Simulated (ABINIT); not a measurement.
# KF (Pm-3m): G0W0 in ABINIT against the plane-wave cutoff, part 2 of 2

How does the gap of KF (Pm-3m) converge in the plane-wave cutoff?

ABINIT 10.8.3; LDA and many-body steps on it, plane waves. Known limits of the many-body steps: not at the basis limit; coarse k mesh.

So far. Step 5 (Empty states on the mesh, 4×4×4 mesh, 31 bands): On this mesh the gap is 5.936 eV. Step 6 (Screening, 4×4×4 mesh, 27 bands, screening to 106.1 eV): Local fields lower ε∞ by 8 %. On a Γ-centred mesh this coarse the value itself is usually too large, while a short band sum pulls it down.

## (8) Screening, 4×4×4 mesh, 27 bands, screening to 106.1 eV

This step: RPA screening on LDA, plane waves, norm-conserving pseudopotentials.

Input file run.abi:

```
acell 3*1.0 Angstrom
rprim 
  3.258955000000 0.000000000000 0.000000000000
  0.000000000000 3.258955000000 0.000000000000
  0.000000000000 0.000000000000 3.258955000000
ntypat 2
znucl 19 9
natom 2
typat 1 2
xred 
  0.000000000000 0.000000000000 0.000000000000
  0.500000000000 0.500000000000 0.500000000000
pp_dirpath "pseudos"
pseudos "K.upf, F.upf"
ecut 29
ngkpt 4 4 4
nshiftk 1
shiftk 0 0 0
kptopt 1
chksymbreak 0
istwfk *1
occopt 1
irdwfk 1
optdriver 3
nband 27
ecuteps 3.9
inclvkb 2
awtr 1
symchi 1
indata_prefix "in"
outdata_prefix "out"
tmpdata_prefix "tmp"
```

Run with:

```bash
> OMP_NUM_THREADS=1 mpirun -n 4 abinit run.abi > log
```

Numbers of over 12 decimals in the logs are rounded to 6 here.

Log:

```text
.Version 10.8.3 of ABINIT. v10.8.2 released Aug 2026.

 Symmetries : space group Pm -3 m (#221); Bravais cP (primitive cubic)
[... echo of the input left out ...]
== DATASET  1 ==================================================================
-   mpi_nproc: 4, omp_nthreads: 1 (-1 if OMP is not activated)

--- !DatasetInfo
iteration_state: {dtset: 1, }
dimensions: {natom: 2, nkpt: 10, mband: 27, nsppol: 1, nspinor: 1, nspden: 1, mpw: 1763, }
cutoff_energies: {ecut:  29.0, pawecutdg:  -1.0, }
electrons: {nelect:   1.60000000E+01, charge:   0.00000000E+00, occopt:   1.00000000E+00, tsmear:   1.00000000E-02, }

 SCREENING: Calculation of the susceptibility and dielectric matrices

 Based on a program developped by R.W. Godby, V. Olevano, G. Onida, and L. Reining.
 Incorporated in ABINIT by V. Olevano, G.-M. Rignanese, and M. Torrent.
.Using double precision arithmetic ; gwpc =  8

[... cell and pseudopotentials left out ...]
--------------------------------------------------------------------------------

 ==== K-mesh for the wavefunctions ====
 Number of points in the irreducible wedge :    10
[... list of points left out ...]
 Together with 48 symmetry operations and time-reversal symmetry
 yields    64 points in the full Brillouin Zone.

 ==== Q-mesh for the screening function ====
 Number of points in the irreducible wedge :    10
[... list of points left out ...]
 Together with 48 symmetry operations and time-reversal symmetry
 yields    64 points in the full Brillouin Zone.

 setmesh: FFT mesh size selected  =    20x   20x   20
          total number of points  =         8000

 vcoul_init : cutoff-mode = AUXILIARY_FUNCTION
 q-points for optical limit:   1
     1)      0.000010    0.000020    0.000030

- screening: taking advantage of time-reversal symmetry
- Maximum band index for partially occupied states nbvw = 8
- Remaining bands to be divided among processors   nbcw = 19
- Number of bands treated by each node ~4

 Number of electrons calculated from density =   16.0000; Expected =   16.0000
 average of density, n =  0.068500
 r_s =    1.5161
 omega_plasma =   25.2464 [eV]

 calculating chi0 at frequencies [eV] :
  1    0.000000E+00    0.000000E+00
  2    0.000000E+00    2.524642E+01

--------------------------------------------------------------------------------
  q-point number  1        q = ( 0.000000, 0.000000, 0.000000) [r.l.u.]
--------------------------------------------------------------------------------
[... chi0 elements left out ...]
 For q-point:  0.000010 0.000020 0.000030
  dielectric constant =   2.0842
  dielectric constant without local fields =   2.2764

  Average fulfillment of the sum rule on Im[epsilon] for q-point    1 :     31.10  [%]
[... wings left out ...]
  q-point number  2        q = ( 0.250000, 0.000000, 0.000000) [r.l.u.]
--------------------------------------------------------------------------------
[... chi0 elements left out ...]
  Average fulfillment of the sum rule on Im[epsilon] for q-point    2 :     51.41  [%]

 [... 8 further q-points ...]
```

Elapsed: 2.6 s, on 4 MPI ranks of Arm Neoverse V2, shared host; peak memory 0.09 GiB.

Numbers from this step:

| Property | Result |
| --- | --- |
| ε∞ with local fields, on this mesh, along the program's q direction | 2.084 |
| the same without local fields | 2.276 |
| plasma frequency | 25.25 eV |
| plane waves in the screening matrix | 81 |

## (9) 29 Ha

The self-energy is evaluated for the states that the input lists, and the levels follow from it, in one-shot runs by the linearised quasiparticle equation.

This step: G0W0 on LDA, plane waves, norm-conserving pseudopotentials.

Edit run.abi of step 8 so:

```diff
@@ -23,8 +23,17 @@
 irdwfk 1
-optdriver 3
+optdriver 4
 nband 27
+gwcalctyp 0
+ecutsigx 29
+symsigma 1
+nkptgw 2
+kptgw 
+  0.5000000000 0.5000000000 0.0000000000
+  0.0000000000 0.0000000000 0.0000000000
+bdgw 
+  6 10
+  6 11
 ecuteps 3.9
-inclvkb 2
-awtr 1
-symchi 1
+irdscr 1
+ppmodel 1
 indata_prefix "in"
```

Log:

```text
.Version 10.8.3 of ABINIT. v10.8.2 released Aug 2026.

 Symmetries : space group Pm -3 m (#221); Bravais cP (primitive cubic)
[... echo of the input left out ...]
== DATASET  1 ==================================================================
-   mpi_nproc: 4, omp_nthreads: 1 (-1 if OMP is not activated)

--- !DatasetInfo
iteration_state: {dtset: 1, }
dimensions: {natom: 2, nkpt: 10, mband: 27, nsppol: 1, nspinor: 1, nspden: 1, mpw: 1763, }
cutoff_energies: {ecut:  29.0, pawecutdg:  -1.0, }
electrons: {nelect:   1.60000000E+01, charge:   0.00000000E+00, occopt:   1.00000000E+00, tsmear:   1.00000000E-02, }

 SIGMA: Calculation of the GW corrections

 Based on a program developped by R.W. Godby, V. Olevano, G. Onida, and L. Reining.
 Incorporated in ABINIT by V. Olevano, G.-M. Rignanese, and M. Torrent.
.Using double precision arithmetic ; gwpc =  8

[... cell and pseudopotentials left out ...]
--------------------------------------------------------------------------------

 ==== K-mesh for the wavefunctions ====
 Number of points in the irreducible wedge :    10
[... list of points left out ...]
 Together with 48 symmetry operations and time-reversal symmetry
 yields    64 points in the full Brillouin Zone.

 ==== Q-mesh for screening function ====
 Number of points in the irreducible wedge :    10
[... list of points left out ...]
 Together with 48 symmetry operations and time-reversal symmetry
 yields    64 points in the full Brillouin Zone.

 vcoul_init : cutoff-mode = AUXILIARY_FUNCTION
 q-points for optical limit:   1
     1)      0.000010    0.000020    0.000030
 setmesh: FFT mesh size selected  =    30x   30x   30
          total number of points  =        27000

 Number of electrons calculated from density =   16.0000; Expected =   16.0000
[...]
number of omega for Sigma on real axis              0
 max omega for Sigma on real axis  [eV]           0.00
 zcut for avoiding poles [eV]                     0.10

 EPSILON^-1 parameters (SCR file):
 dimension of the eps^-1 matrix on file             81
 dimension of the eps^-1 matrix used                81
 number of plane-waves for wavefunctions          1743
 number of bands                                    27
 number of q-points in IBZ                          10
 number of frequencies                               2
 number of real frequencies                          1
 number of imag frequencies                          1

 matrix elements of self-energy operator (all in [eV])

 Perturbative Calculation

--- !SelfEnergy_ee
iteration_state: {dtset: 1, }
kpoint     : [   0.500,    0.500,    0.000, ]
spin       : 1
KS_gap     :    8.301
QP_gap     :   13.295
Delta_QP_KS:    4.993
data: !SigmaeeData |
     Band     E0 <VxcDFT>   SigX SigC(E0)      Z dSigC/dE  Sig(E)    E-E0       E
        6   0.138 -20.656 -28.363   5.025   0.808  -0.238 -22.823  -2.167  -2.029
        7   0.138 -20.656 -28.363   5.025   0.808  -0.238 -22.823  -2.167  -2.029
        8   0.757 -21.856 -29.644   5.259   0.806  -0.241 -23.894  -2.038  -1.281
[...]
--- !SelfEnergy_ee
iteration_state: {dtset: 1, }
kpoint     : [   0.000,    0.000,    0.000, ]
spin       : 1
KS_gap     :    5.989
QP_gap     :   10.141
Delta_QP_KS:    4.152
data: !SigmaeeData |
     Band     E0 <VxcDFT>   SigX SigC(E0)      Z dSigC/dE  Sig(E)    E-E0       E
[...]
10   8.886 -10.756  -4.747  -2.547   0.891  -0.122  -7.671   3.085  11.971
       11   8.886 -10.756  -4.747  -2.547   0.891  -0.122  -7.671   3.085  11.971

== END DATASET(S) ==============================================================
================================================================================

 -outvars: echo values of variables after computation  --------
           etotal      0.0000000000E+00
            nband          27
             nkpt          10
          spgroup         221
 [... the other variables as echoed above ...]

 Calculation completed.
```

Elapsed: 2.2 s, on 4 MPI ranks; peak memory 0.1 GiB.

This step gave:

```
G0W0 gap on the points computed              : 10.08 eV
starting gap on the mesh                     : 5.941 eV
k of the valence top                         : 0.5, 0.5, 0
k of the conduction bottom                   : 0, 0, 0
Z at the valence top                         : 0.806
Z at the conduction bottom                   : 0.891
least direct G0W0 gap on the computed points : 10.14 eV
```

The gap on the mesh goes from 5.94 eV to 10.08 eV, a correction of +4.14 eV.

## (10) Screening, 4×4×4 mesh, 27 bands, screening to 106.1 eV

This step: RPA screening on LDA, plane waves, norm-conserving pseudopotentials.

Edit run.abi of step 9 so:

```diff
@@ -14,3 +14,3 @@
 pseudos "K.upf, F.upf"
-ecut 29
+ecut 36
 ngkpt 4 4 4
@@ -23,17 +23,8 @@
 irdwfk 1
-optdriver 4
+optdriver 3
 nband 27
-gwcalctyp 0
-ecutsigx 29
-symsigma 1
-nkptgw 2
-kptgw 
-  0.5000000000 0.5000000000 0.0000000000
-  0.0000000000 0.0000000000 0.0000000000
-bdgw 
-  6 10
-  6 11
 ecuteps 3.9
-irdscr 1
-ppmodel 1
+inclvkb 2
+awtr 1
+symchi 1
 indata_prefix "in"
```

Log:

```text
.Version 10.8.3 of ABINIT. v10.8.2 released Aug 2026.

 Symmetries : space group Pm -3 m (#221); Bravais cP (primitive cubic)
[... echo of the input left out ...]
== DATASET  1 ==================================================================
-   mpi_nproc: 4, omp_nthreads: 1 (-1 if OMP is not activated)

--- !DatasetInfo
iteration_state: {dtset: 1, }
dimensions: {natom: 2, nkpt: 10, mband: 27, nsppol: 1, nspinor: 1, nspden: 1, mpw: 2469, }
cutoff_energies: {ecut:  36.0, pawecutdg:  -1.0, }
[...]
--------------------------------------------------------------------------------
[... chi0 elements left out ...]
 For q-point:  0.000010 0.000020 0.000030
  dielectric constant =   2.0838
  dielectric constant without local fields =   2.2758

  Average fulfillment of the sum rule on Im[epsilon] for q-point    1 :     31.08  [%]
[... wings left out ...]
  q-point number  2        q = ( 0.250000, 0.000000, 0.000000) [r.l.u.]
--------------------------------------------------------------------------------
[... chi0 elements left out ...]
  Average fulfillment of the sum rule on Im[epsilon] for q-point    2 :     51.37  [%]

 [... 8 further q-points ...]
```

Run time: 4 s. Hardware: 4 MPI ranks; peak memory 0.43 GiB; 16 s of CPU time.

Numbers from this step:

```yaml
eps_infinity_with_local_fields_on_this_mesh_along_the_program_s_q_direction: 2.084
the_same_without_local_fields: 2.276
plasma_frequency: 25.25 eV
plane_waves_in_the_screening_matrix: 81
```

## (11) 36 Ha

This step: G0W0 on LDA, plane waves, norm-conserving pseudopotentials.

Edit run.abi of step 10 so:

```diff
@@ -23,8 +23,17 @@
 irdwfk 1
-optdriver 3
+optdriver 4
 nband 27
+gwcalctyp 0
+ecutsigx 36
+symsigma 1
+nkptgw 2
+kptgw 
+  0.5000000000 0.5000000000 0.0000000000
+  0.0000000000 0.0000000000 0.0000000000
+bdgw 
+  6 10
+  6 11
 ecuteps 3.9
-inclvkb 2
-awtr 1
-symchi 1
+irdscr 1
+ppmodel 1
 indata_prefix "in"
```

Log:

```text
.Version 10.8.3 of ABINIT. v10.8.2 released Aug 2026.

 Symmetries : space group Pm -3 m (#221); Bravais cP (primitive cubic)
[... echo of the input left out ...]
== DATASET  1 ==================================================================
-   mpi_nproc: 4, omp_nthreads: 1 (-1 if OMP is not activated)

--- !DatasetInfo
iteration_state: {dtset: 1, }
dimensions: {natom: 2, nkpt: 10, mband: 27, nsppol: 1, nspinor: 1, nspden: 1, mpw: 2469, }
cutoff_energies: {ecut:  36.0, pawecutdg:  -1.0, }
[...]
Band     E0 <VxcDFT>   SigX SigC(E0)      Z dSigC/dE  Sig(E)    E-E0       E
[...]
10   8.882 -10.760  -4.750  -2.547   0.891  -0.122  -7.674   3.085  11.968
       11   8.882 -10.760  -4.750  -2.547   0.891  -0.122  -7.674   3.085  11.968

== END DATASET(S) ==============================================================
================================================================================

 -outvars: echo values of variables after computation  --------
           etotal      0.0000000000E+00
            nband          27
             nkpt          10
          spgroup         221
 [... the other variables as echoed above ...]

 Calculation completed.
```

It took 2.5 s on 4 MPI ranks; peak memory 0.13 GiB.

This step gave:

| Property | Result |
| --- | --- |
| G0W0 gap on the points computed | 10.09 eV |
| starting gap on the mesh | 5.937 eV |
| k of the valence top | 0.5, 0.5, 0 |
| k of the conduction bottom | 0, 0, 0 |
| least direct G0W0 gap on the computed points | 10.15 eV |

Against the run before, the gap moves by +0.008 eV.

## (12) Screening, 4×4×4 mesh, 27 bands, screening to 106.1 eV

This step: RPA screening on LDA, plane waves, norm-conserving pseudopotentials.

Edit run.abi of step 11 so:

```diff
@@ -14,3 +14,3 @@
 pseudos "K.upf, F.upf"
-ecut 36
+ecut 45
 ngkpt 4 4 4
@@ -23,17 +23,8 @@
 irdwfk 1
-optdriver 4
+optdriver 3
 nband 27
-gwcalctyp 0
-ecutsigx 36
-symsigma 1
-nkptgw 2
-kptgw 
-  0.5000000000 0.5000000000 0.0000000000
-  0.0000000000 0.0000000000 0.0000000000
-bdgw 
-  6 10
-  6 11
 ecuteps 3.9
-irdscr 1
-ppmodel 1
+inclvkb 2
+awtr 1
+symchi 1
 indata_prefix "in"
```

Log:

```text
.Version 10.8.3 of ABINIT. v10.8.2 released Aug 2026.

 Symmetries : space group Pm -3 m (#221); Bravais cP (primitive cubic)
[... echo of the input left out ...]
== DATASET  1 ==================================================================
-   mpi_nproc: 4, omp_nthreads: 1 (-1 if OMP is not activated)

--- !DatasetInfo
iteration_state: {dtset: 1, }
dimensions: {natom: 2, nkpt: 10, mband: 27, nsppol: 1, nspinor: 1, nspden: 1, mpw: 3407, }
cutoff_energies: {ecut:  45.0, pawecutdg:  -1.0, }
[...]
--------------------------------------------------------------------------------
[... chi0 elements left out ...]
 For q-point:  0.000010 0.000020 0.000030
  dielectric constant =   2.0839
  dielectric constant without local fields =   2.2759

  Average fulfillment of the sum rule on Im[epsilon] for q-point    1 :     31.08  [%]
[... wings left out ...]
  q-point number  2        q = ( 0.250000, 0.000000, 0.000000) [r.l.u.]
--------------------------------------------------------------------------------
[... chi0 elements left out ...]
  Average fulfillment of the sum rule on Im[epsilon] for q-point    2 :     51.37  [%]

 [... 8 further q-points ...]
```

Run time: 4.1 s. Hardware: 4 MPI ranks; peak memory 0.46 GiB.

This step gave:

```yaml
eps_infinity_with_local_fields_on_this_mesh_along_the_program_s_q_direction: 2.084
the_same_without_local_fields: 2.276
plasma_frequency: 25.25 eV
plane_waves_in_the_screening_matrix: 81
```

## (13) 45 Ha

This step: G0W0 on LDA, plane waves, norm-conserving pseudopotentials.

Edit run.abi of step 12 so:

```diff
@@ -23,8 +23,17 @@
 irdwfk 1
-optdriver 3
+optdriver 4
 nband 27
+gwcalctyp 0
+ecutsigx 45
+symsigma 1
+nkptgw 2
+kptgw 
+  0.5000000000 0.5000000000 0.0000000000
+  0.0000000000 0.0000000000 0.0000000000
+bdgw 
+  6 10
+  6 11
 ecuteps 3.9
-inclvkb 2
-awtr 1
-symchi 1
+irdscr 1
+ppmodel 1
 indata_prefix "in"
```

Log:

```text
.Version 10.8.3 of ABINIT. v10.8.2 released Aug 2026.

 Symmetries : space group Pm -3 m (#221); Bravais cP (primitive cubic)
[... echo of the input left out ...]
== DATASET  1 ==================================================================
-   mpi_nproc: 4, omp_nthreads: 1 (-1 if OMP is not activated)

--- !DatasetInfo
iteration_state: {dtset: 1, }
dimensions: {natom: 2, nkpt: 10, mband: 27, nsppol: 1, nspinor: 1, nspden: 1, mpw: 3407, }
cutoff_energies: {ecut:  45.0, pawecutdg:  -1.0, }
[...]
Band     E0 <VxcDFT>   SigX SigC(E0)      Z dSigC/dE  Sig(E)    E-E0       E
[...]
10   8.882 -10.760  -4.750  -2.547   0.891  -0.122  -7.674   3.085  11.967
       11   8.882 -10.760  -4.750  -2.547   0.891  -0.122  -7.674   3.085  11.967

== END DATASET(S) ==============================================================
================================================================================

 -outvars: echo values of variables after computation  --------
           etotal      0.0000000000E+00
            nband          27
             nkpt          10
          spgroup         221
 [... the other variables as echoed above ...]

 Calculation completed.
```

The job ended after 2.6 s (4 MPI ranks; peak memory 0.16 GiB).

This step gave:

- G0W0 gap on the points computed: 10.10 eV
- starting gap on the mesh: 5.936 eV
- k of the valence top: 0.5, 0.5, 0
- k of the conduction bottom: 0, 0, 0
- least direct G0W0 gap on the computed points: 10.15 eV

Against the run before, the gap moves by +0.005 eV.

## (14) The runs together

Times are wall times on 4 MPI ranks of Arm Neoverse V2, shared host, good to a factor of about two. A run's time includes the screening step that it read.

```csv
run,mesh,bands,screening cutoff (eV),DFT gap (eV),gap on the mesh (eV),direct (eV),ε∞ used,time
22 Ha,4×4×4,27,106.1,5.886,10.014,10.126,2.09,4.9 s
29 Ha,4×4×4,27,106.1,5.941,10.084,10.141,2.08,4.8 s
36 Ha,4×4×4,27,106.1,5.937,10.092,10.151,2.08,6.5 s
45 Ha,4×4×4,27,106.1,5.936,10.097,10.155,2.08,6.8 s
```

## (15) Outcome

```yaml
22_ha: 10.014 eV
29_ha: 10.084 eV
36_ha: 10.092 eV
45_ha: 10.097 eV
known_limits: not at the basis limit; coarse k mesh
```

The setting moved: plane-wave cutoff. From 22 Ha to 45 Ha the gap moves by +0.08 eV. It holds to 0.03 eV from 29 Ha on. Bands and screening cutoff are coupled, so a series along one setting does not show full convergence. Bands and cutoff are finite, so the gap is not at the basis limit. The miss can reach some tenths of an eV and take either sign; the mesh is an error of its own. In the G0W0 runs levels were corrected at 2 k points alone, so a gap called «on the mesh» is the least over those, and an edge elsewhere would be missed. The 4×4×4 mesh is coarse for this cell, which bears on the long-range parts of exchange and screening.

[Paths, hosts, dates, memory and timing lines, banners, echoed tables and standing remarks are left out of the program output.]

[Logs are printed without paths, hosts, clocks, repeated set-up lines and the standing remarks that a program may print on its own settings, such as how far it seeks lower states.]

[Runs of the session that timed out or met a known fault of the program may be left out.]

[Hosts, paths, dates, database ids (printed as entryN), source tags and the programs' standing remarks are cut or masked in the printed files.]

[G0W0 gaps are taken among the corrected bands and points alone; a level outside them can change the order at an edge.]

[Where the unnamed code stands beside ABINIT at settings called matched, ABINIT's density can come from a denser mesh and the files from another edition; pairs whose starting gaps differed by over 0.03 eV were left out, so agreement reads better than it is.]
